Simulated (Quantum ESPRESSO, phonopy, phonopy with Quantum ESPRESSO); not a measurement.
# Grüneisen parameters and expansion of AgBr (Fm-3m), part 2 of 2

Wanted: mode Grüneisen parameters of AgBr and a free-energy fit over volumes.

Measurements to reproduce:
- volume expansion coefficient 102.3 1e-6/K near room temperature (given in “Descriptors for thermal expansion in solids”, 2017, arXiv:1701.03966)

Quantum ESPRESSO 7.5; DFT LDA, scalar-relativistic, plane waves, GBRV ultrasoft pseudopotentials.

So far. Step 17 (Ground state at this cell, V/V0 1.04): The run ends at a pressure of -2.39 GPa. Step 18 (Born charges and dielectric tensor): The Born charges sum to zero within 0.0013 e; the rest is removed before use. Acoustic frequencies in this log differ from zero by the error of the sum rule, which ph.x does not impose.

The database entry behind the starting cell differs from later determinations by our own check (about 0.6 % short of the room-temperature cell), so it need not match the best structure at ambient conditions.

## (19) A displaced supercell

System of this step: AgBr. Symmetry: Imm2, No. 44, orthorhombic system. Conventional cell: a = 7.978 Å, b = 11.282 Å, c = 7.978 Å, α = 90.00°, β = 90.00°, γ = 90.00°. Ag has 6 Br at 2.81 to 2.83 Å nearest. Nearest to Ag lie 6 Br at 2.82 Å. Br has 6 Ag at 2.82 Å nearest. Farther neighbours and most contacts between anions are not listed.

The input, disp-00001.in:

```
 &control
    calculation='scf',
    prefix='x',
    outdir='./tmp',
    pseudo_dir='./pseudo',
    tprnfor=.true.,
    disk_io='none',
 /
 &system
    ibrav=0,
    nat=16,
    ntyp=2,
    ecutwfc=40.0,
    ecutrho=240.0,
    occupations='fixed',
    nbnd=106,
 /
 &electrons
    conv_thr=1.0d-11,
    mixing_beta=0.7,
    electron_maxstep=100,
 /
ATOMIC_SPECIES
 Ag    107.8682  Ag.upf
 Br     79.9040  Br.upf
CELL_PARAMETERS angstrom
     0.000000000    5.641115495    5.641115495
     5.641115495    0.000000000    5.641115495
     5.641115495    5.641115495    0.000000000
ATOMIC_POSITIONS crystal
 Ag     0.002506975   0.000000000   0.000000000
 Ag     0.500000000   0.000000000   0.000000000
 Ag     0.000000000   0.500000000   0.000000000
 Ag     0.500000000   0.500000000   0.000000000
 Ag     0.000000000   0.000000000   0.500000000
 Ag     0.500000000   0.000000000   0.500000000
 Ag     0.000000000   0.500000000   0.500000000
 Ag     0.500000000   0.500000000   0.500000000
 Br     0.250000000   0.250000000   0.250000000
 Br     0.750000000   0.250000000   0.250000000
 Br     0.250000000   0.750000000   0.250000000
 Br     0.750000000   0.750000000   0.250000000
 Br     0.250000000   0.250000000   0.750000000
 Br     0.750000000   0.250000000   0.750000000
 Br     0.250000000   0.750000000   0.750000000
 Br     0.750000000   0.750000000   0.750000000
K_POINTS automatic
 4 4 4 0 0 0
```

On the command line:

```
$ OMP_NUM_THREADS=1 mpirun -n 4 pw.x -nk 4 -in disp-00001.in > disp-00001.out
```

The job ended after 2.8 min (4 MPI ranks of AMD EPYC 7B13 (Zen 3), shared host; 11 min of CPU time).

## (20) Lattice dynamics at this volume, V/V0 1.04

This step: DFT LDA, scalar-relativistic, plane waves, GBRV ultrasoft pseudopotentials (phonopy with Quantum ESPRESSO 4.10.0 / 7.5).

Elapsed: 2.8 min, on 8 threads.

Phonopy, LO-TO term from ph.x's tensors. Phonon branches along the path, in cm⁻¹:

```csv
point,branch 1,branch 2,branch 3,branch 4,branch 5,branch 6
Γ,0,0,0,87,87,125
halfway,23,23,80,97,97,107
X,33,33,51,111,111,136
halfway,33,44,50,107,113,133
U,34,48,64,96,116,126
jump to K,34,48,64,96,116,126
halfway,25,39,63,80,98,122
Γ,0,0,0,87,87,125
halfway,25,25,70,76,76,130
L,30,30,67,67,99,135
halfway,38,44,77,79,102,129
W,44,44,70,92,121,121
halfway,36,49,50,104,114,131
X,33,33,51,111,111,136
```

No mode is imaginary beyond numerical noise along the path. The highest zone-centre mode (no LO–TO term) moved by -14.6 % for a volume change of +4.0 %.

The time given is that of the 2 pw.x runs on displaced cells behind this step.

## (21) Self-consistent run, V/V0 1.06

This step: DFT LDA, scalar-relativistic, plane waves, GBRV ultrasoft pseudopotentials (Quantum ESPRESSO 7.5).

System of this step: AgBr. It takes space group Fm-3m (No. 225, cubic). Conventional cell: a = 5.677 Å, b = 5.677 Å, c = 5.677 Å, α = 90.00°, β = 90.00°, γ = 90.00°. Nearest to Ag lie 6 Br at 2.84 Å. Nearest to Br lie 6 Ag at 2.84 Å. Farther neighbours and most contacts between anions are not listed.

The input, scf.in:

```
 &control
    calculation='scf',
    prefix='x',
    outdir='./tmp',
    pseudo_dir='./pseudo',
    tprnfor=.true.,
    tstress=.true.,
 /
 &system
    ibrav=0,
    nat=2,
    ntyp=2,
    ecutwfc=40.0,
    ecutrho=240.0,
    occupations='fixed',
    nbnd=15,
 /
 &electrons
    conv_thr=1.0d-12,
    mixing_beta=0.7,
    electron_maxstep=100,
 /
ATOMIC_SPECIES
 Ag    107.8682  Ag.upf
 Br     79.9040  Br.upf
CELL_PARAMETERS angstrom
     0.000000000    2.838523568    2.838523568
     2.838523568    0.000000000    2.838523568
     2.838523568    2.838523568    0.000000000
ATOMIC_POSITIONS crystal
 Ag     0.000000000   0.000000000   0.000000000
 Br     0.500000000   0.500000000   0.500000000
K_POINTS automatic
 10 10 10 0 0 0
```

On the command line:

```
$ OMP_NUM_THREADS=1 mpirun -n 8 pw.x -nk 8 -in scf.in > scf.out
```

The job ended after 3.7 s (8 MPI ranks).

The run ends at a pressure of -3.36 GPa.

## (22) Zone-centre response

The input, ph.in:

```
phonons
 &inputph
    prefix='x',
    outdir='./tmp',
    fildyn='x.dyn',
    tr2_ph=1.0d-18,
    epsil=.true.,
 /
0.000000000 0.000000000 0.000000000
```

scf.in is that of step 21.

On the command line:

```
$ OMP_NUM_THREADS=1 mpirun -n 8 ph.x -nk 8 -in ph.in > ph.out
```

Wall time 59 s (8 MPI ranks); 7.9 min of CPU time.

ε∞:

```
6.71 0.00 0.00
0.00 6.71 0.00
0.00 0.00 6.71
```

The Born charges sum to zero within 0.0011 e; the rest is removed before use. Acoustic frequencies in this log differ from zero by the error of the sum rule, which ph.x does not impose.

## (23) A displaced supercell

System of this step: AgBr. Symmetry: Imm2, No. 44, orthorhombic system. Conventional cell: a = 8.029 Å, b = 11.354 Å, c = 8.029 Å, α = 90.00°, β = 90.00°, γ = 90.00°. Ag has 6 Br at 2.82 to 2.85 Å nearest. Ag has 6 Br at 2.84 Å nearest. Nearest to Ag lie 6 Br at 2.84 Å. Nearest to Br lie 6 Ag at 2.84 Å. Farther neighbours and most contacts between anions are not listed.

Changes to disp-00001.in since step 19:

```diff
@@ -26,7 +26,7 @@
 CELL_PARAMETERS angstrom
-     0.000000000    5.641115495    5.641115495
-     5.641115495    0.000000000    5.641115495
-     5.641115495    5.641115495    0.000000000
+     0.000000000    5.677047136    5.677047136
+     5.677047136    0.000000000    5.677047136
+     5.677047136    5.677047136    0.000000000
 ATOMIC_POSITIONS crystal
- Ag     0.002506975   0.000000000   0.000000000
+ Ag     0.002491108   0.000000000   0.000000000
  Ag     0.500000000   0.000000000   0.000000000
```

On the command line:

```
$ OMP_NUM_THREADS=1 mpirun -n 4 pw.x -nk 4 -in disp-00001.in > disp-00001.out
```

It took 3 min on 4 MPI ranks; 12 min of CPU time.

## (24) Phonons, V/V0 1.06

This step: DFT LDA, scalar-relativistic, plane waves, GBRV ultrasoft pseudopotentials (phonopy with Quantum ESPRESSO 4.10.0 / 7.5).

The job ended after 3 min (8 threads; 23 min of CPU time).

No mode is imaginary beyond numerical noise along the path. The highest zone-centre mode (no LO–TO term) moved by -22.0 % for a volume change of +6.0 %.

The time given is that of the 2 pw.x runs on displaced cells behind this step.

## (25) Self-consistent run, V/V0 1.085

This step: DFT LDA, scalar-relativistic, plane waves, GBRV ultrasoft pseudopotentials (Quantum ESPRESSO 7.5).

System of this step: AgBr. Symmetry: Fm-3m, No. 225, cubic system. The conventional cell has a = 5.721 Å, b = 5.721 Å, c = 5.721 Å, α = 90.00°, β = 90.00°, γ = 90.00°. Nearest to Ag lie 6 Br at 2.86 Å. Br has 6 Ag at 2.86 Å nearest. Farther neighbours and most contacts between anions are not listed.

Changes to scf.in since step 22:

```diff
@@ -26,5 +26,5 @@
 CELL_PARAMETERS angstrom
-     0.000000000    2.838523568    2.838523568
-     2.838523568    0.000000000    2.838523568
-     2.838523568    2.838523568    0.000000000
+     0.000000000    2.860665832    2.860665832
+     2.860665832    0.000000000    2.860665832
+     2.860665832    2.860665832    0.000000000
 ATOMIC_POSITIONS crystal
```

On the command line:

```
$ OMP_NUM_THREADS=1 mpirun -n 8 pw.x -nk 8 -in scf.in > scf.out
```

It took 3.7 s on 8 MPI ranks.

The run ends at a pressure of -4.41 GPa.

## (26) Zone-centre response

ph.in is that of step 22.

scf.in is that of step 25.

On the command line:

```
$ OMP_NUM_THREADS=1 mpirun -n 8 ph.x -nk 8 -in ph.in > ph.out
```

Run time: 60 s. Hardware: 8 MPI ranks.

ε∞:

```
6.61 0.00 0.00
0.00 6.61 0.00
0.00 0.00 6.61
```

The Born charges sum to zero within 9.0e-4 e; the rest is removed before use. Acoustic frequencies in this log differ from zero by the error of the sum rule, which ph.x does not impose.

## (27) A displaced supercell

System of this step: AgBr. The structure is orthorhombic, space group Imm2 (No. 44). The conventional cell has a = 8.091 Å, b = 11.443 Å, c = 8.091 Å, α = 90.00°, β = 90.00°, γ = 90.00°. Nearest to Ag lie 6 Br at 2.85 to 2.87 Å. Ag has 6 Br at 2.86 Å nearest. Nearest to Ag lie 6 Br at 2.86 Å. Br has 6 Ag at 2.86 Å nearest. Farther neighbours and most contacts between anions are not listed.

Changes to disp-00001.in since step 23:

```diff
@@ -26,7 +26,7 @@
 CELL_PARAMETERS angstrom
-     0.000000000    5.677047136    5.677047136
-     5.677047136    0.000000000    5.677047136
-     5.677047136    5.677047136    0.000000000
+     0.000000000    5.721331665    5.721331665
+     5.721331665    0.000000000    5.721331665
+     5.721331665    5.721331665    0.000000000
 ATOMIC_POSITIONS crystal
- Ag     0.002491108   0.000000000   0.000000000
+ Ag     0.002471826   0.000000000   0.000000000
  Ag     0.500000000   0.000000000   0.000000000
```

On the command line:

```
$ OMP_NUM_THREADS=1 mpirun -n 4 pw.x -nk 4 -in disp-00001.in > disp-00001.out
```

It took 3.1 min on 4 MPI ranks; 12 min of CPU time.

## (28) Lattice dynamics at this volume, V/V0 1.085

This step: DFT LDA, scalar-relativistic, plane waves, GBRV ultrasoft pseudopotentials (phonopy with Quantum ESPRESSO 4.10.0 / 7.5).

It took 3.1 min on 8 threads; 24 min of CPU time.

Phonopy, LO-TO term from ph.x's tensors. The phonon branches at the labelled points (cm⁻¹):

```csv
point,branch 1,branch 2,branch 3,branch 4,branch 5,branch 6
Γ,0,0,0,70,70,114
halfway,26,26,70,80,80,98
X,34,34,50,94,94,119
halfway,33,43,49,90,97,116
U,31,48,60,79,101,109
jump to K,31,48,60,79,101,109
halfway,18,28,51,71,81,112
Γ,0,0,0,70,70,114
halfway,13,13,60,60,64,119
L,-21,-21,57,57,91,124
halfway,30,40,66,68,87,116
W,45,45,60,80,104,104
halfway,38,46,49,89,96,114
X,34,34,50,94,94,119
```

The lowest frequency on the path is -21.1 cm⁻¹, so the cell is unstable here and gives no valid free energy. The highest zone-centre mode (no LO–TO term) moved by -31.6 % for a volume change of +8.5 %.

The time given is that of the 2 pw.x runs on displaced cells behind this step.

## (29) Mode Grüneisen parameters

This step: DFT LDA, scalar-relativistic, plane waves, GBRV ultrasoft pseudopotentials (phonopy 4.10.0).

Numbers from this step:

```yaml
share_of_modes_with_a_negative_grueneisen_parameter: 0.146
```

Mean Grüneisen, by row:

```csv
T (K),heat-capacity-weighted mean,root mean square
50,1.837,3.202
100,2.089,3.139
200,2.154,3.12
300,2.166,3.116
500,2.172,3.114
800,2.174,3.114
```

The mean mode Grueneisen parameter by wavenumber:

```csv
wavenumber (cm⁻¹),mean mode Grueneisen parameter
2.5,-12.5
7.6,-6.77
12.6,-2.19
17.6,-2.25
22.7,-1.82
27.7,-0.899
32.7,-0.314
37.8,0.917
42.8,1.97
47.9,1.64
52.9,3.39
57.9,2.51
63.0,1.76
68.0,2.31
73.0,2.78
78.1,3.15
83.1,2.72
88.2,3.16
93.2,3.07
98.2,3.18
103.3,3.17
108.3,3.23
113.3,3.27
118.4,3.26
123.4,3.13
128.4,2.85
133.5,2.46
138.5,2.46
143.6,2.45
148.6,2.81
```

Volume series, by row:

```csv
V/V0,V (Å³/atom),pressure (GPa),E - E0 (meV/atom),gap (eV),zero-point energy (meV/atom),lowest on the path (cm⁻¹),highest at Gamma without the LO-TO term (cm⁻¹)
0.98,21.14,1.383,3.785,0.383,16.46,0,109.2
1,21.58,-0.035,0,0.375,15.65,0,101.6
1.02,22.01,-1.286,-0.354,0.37,14.83,0,94.08
1.04,22.44,-2.388,2.671,0.367,14.05,0,86.76
1.06,22.87,-3.361,8.507,0.365,13.22,0,79.26
1.085,23.41,-4.414,19.21,0.367,-,-21.1,69.46
```

Table of optical frequency at Gamma without the LO-TO term, mode 4 by V/V0:

```csv
V/V0,"optical frequency at Gamma without the LO-TO term, mode 4 (cm⁻¹)"
0.9800,109
1.0000,102
1.0200,94.1
1.0400,86.8
1.0600,79.3
1.0850,69.5
```

Grüneisen at points, by row:

```csv
point,branch,frequency (cm⁻¹),mode Grüneisen parameter
Γ,4,101.6,3.73
Γ,6,135.6,2.03
X,1,30.3,-2.75
X,3,49.5,-1.01
X,4,126.8,3.15
X,6,151.7,2.78
U,1,35.4,1.4
U,2,45,-1.8
U,3,67.9,1.36
U,4,110.8,3.45
U,5,129.5,2.78
U,6,142.1,2.98
K,1,35.4,1.4
K,2,45,-1.8
K,3,67.9,1.36
K,4,110.8,3.45
K,5,129.5,2.78
K,6,142.1,2.98
L,1,48.3,8.43
L,3,75.6,3.03
L,5,106.6,1.91
L,6,145.6,1.95
W,1,40.6,-2.23
W,3,78.9,3.02
W,4,102.6,2.68
W,5,137,3.06
```

The printed pressures lie 0.73 GPa below −dE/dV of the same runs on average, in a series that spans 5.8 GPa: energy and stress disagree, as they do when the basis is incomplete, so the pressures are not converged.

## (30) Quasi-harmonic fit by phonopy

Table of energy (each curve on its own zero) by volume; values in meV/atom:

```csv
volume (Å³/atom),static,F at 0 K,F at 300 K,F at 600 K
21.145,4.14,5.76,11.4,18.5
21.576,0.35,1.16,4.45,8.46
22.008,0,-0.01,0.4,0.81
22.439,3.02,2.23,-0.4,-3.73
22.871,8.86,7.24,0.51,-7.65
```

Phonopy-qha, vinet fit of F(V) at each temperature; no electronic free energy. Qha vinet, by row:

```csv
T (K),fitted volume (Å³/atom),alpha_V (1e-6/K),B_T (GPa),C_P (J/mol-atom/K),Grueneisen
75,21.98,57.21,59.23,20.37,2.228
100,22.01,67.19,57.81,22.46,2.339
125,22.05,74.21,56.28,23.61,2.411
150,22.09,80.16,54.64,24.36,2.471
175,22.14,85.93,52.87,24.91,2.53
200,22.19,91.99,50.97,25.38,2.591
225,22.24,98.68,48.94,25.82,2.657
```

Volume expansion coefficient, phonopy-qha, Vinet against temperature:

```csv
temperature (K),"volume expansion coefficient, phonopy-qha, Vinet (1e-6/K)"
75.0,57.2
100.0,67.2
125.0,74.2
150.0,80.2
175.0,85.9
200.0,92.0
225.0,98.7
```

## (31) What came out

| Property | Result |
| --- | --- |
| mean mode Grüneisen parameter at 300 K | 2.17 |

What this shows: The q-mesh is coarse, and the expansion can converge slowly with it. The table stops at 225 K because the fitted bulk modulus falls by over a fifth between 200 and 325 K, a sign that the fit runs away. The heat-capacity-weighted Grüneisen parameter goes from 1.84 at 50 K to 2.17 at 800 K; 15 % of the modes stiffen on expansion. Weighting γ by the density of states and each mode's heat capacity at 300 K, modes below 50 cm⁻¹ give about 5 % of the sum of γC that drives the expansion, those up to 100 cm⁻¹ 43 % and the rest 53 %. Among the labelled points γ is largest for branch 1 at L (48.3 cm⁻¹, 8.4) and most negative for branch 1 at X (30.3 cm⁻¹, -2.8). The supercell is small: only its own wavevectors are exact, and branches between them are interpolated and can be misplaced. The printed pressures lie 0.73 GPa below −dE/dV of the same runs on average, in a series that spans 5.8 GPa: energy and stress disagree, as they do when the basis is incomplete, so the pressures are not converged.

[Logs are printed without paths, hosts, clocks, repeated set-up lines and the standing remarks that a program may print on its own settings, such as how far it seeks lower states.]

[Hosts, paths, dates, database ids (printed as entryN), source tags and the programs' standing remarks are cut or masked in the printed files.]

[A step with changed settings may run another functional than the one named; its input shows which.]

[Of the runs on displaced cells, only some may be shown.]
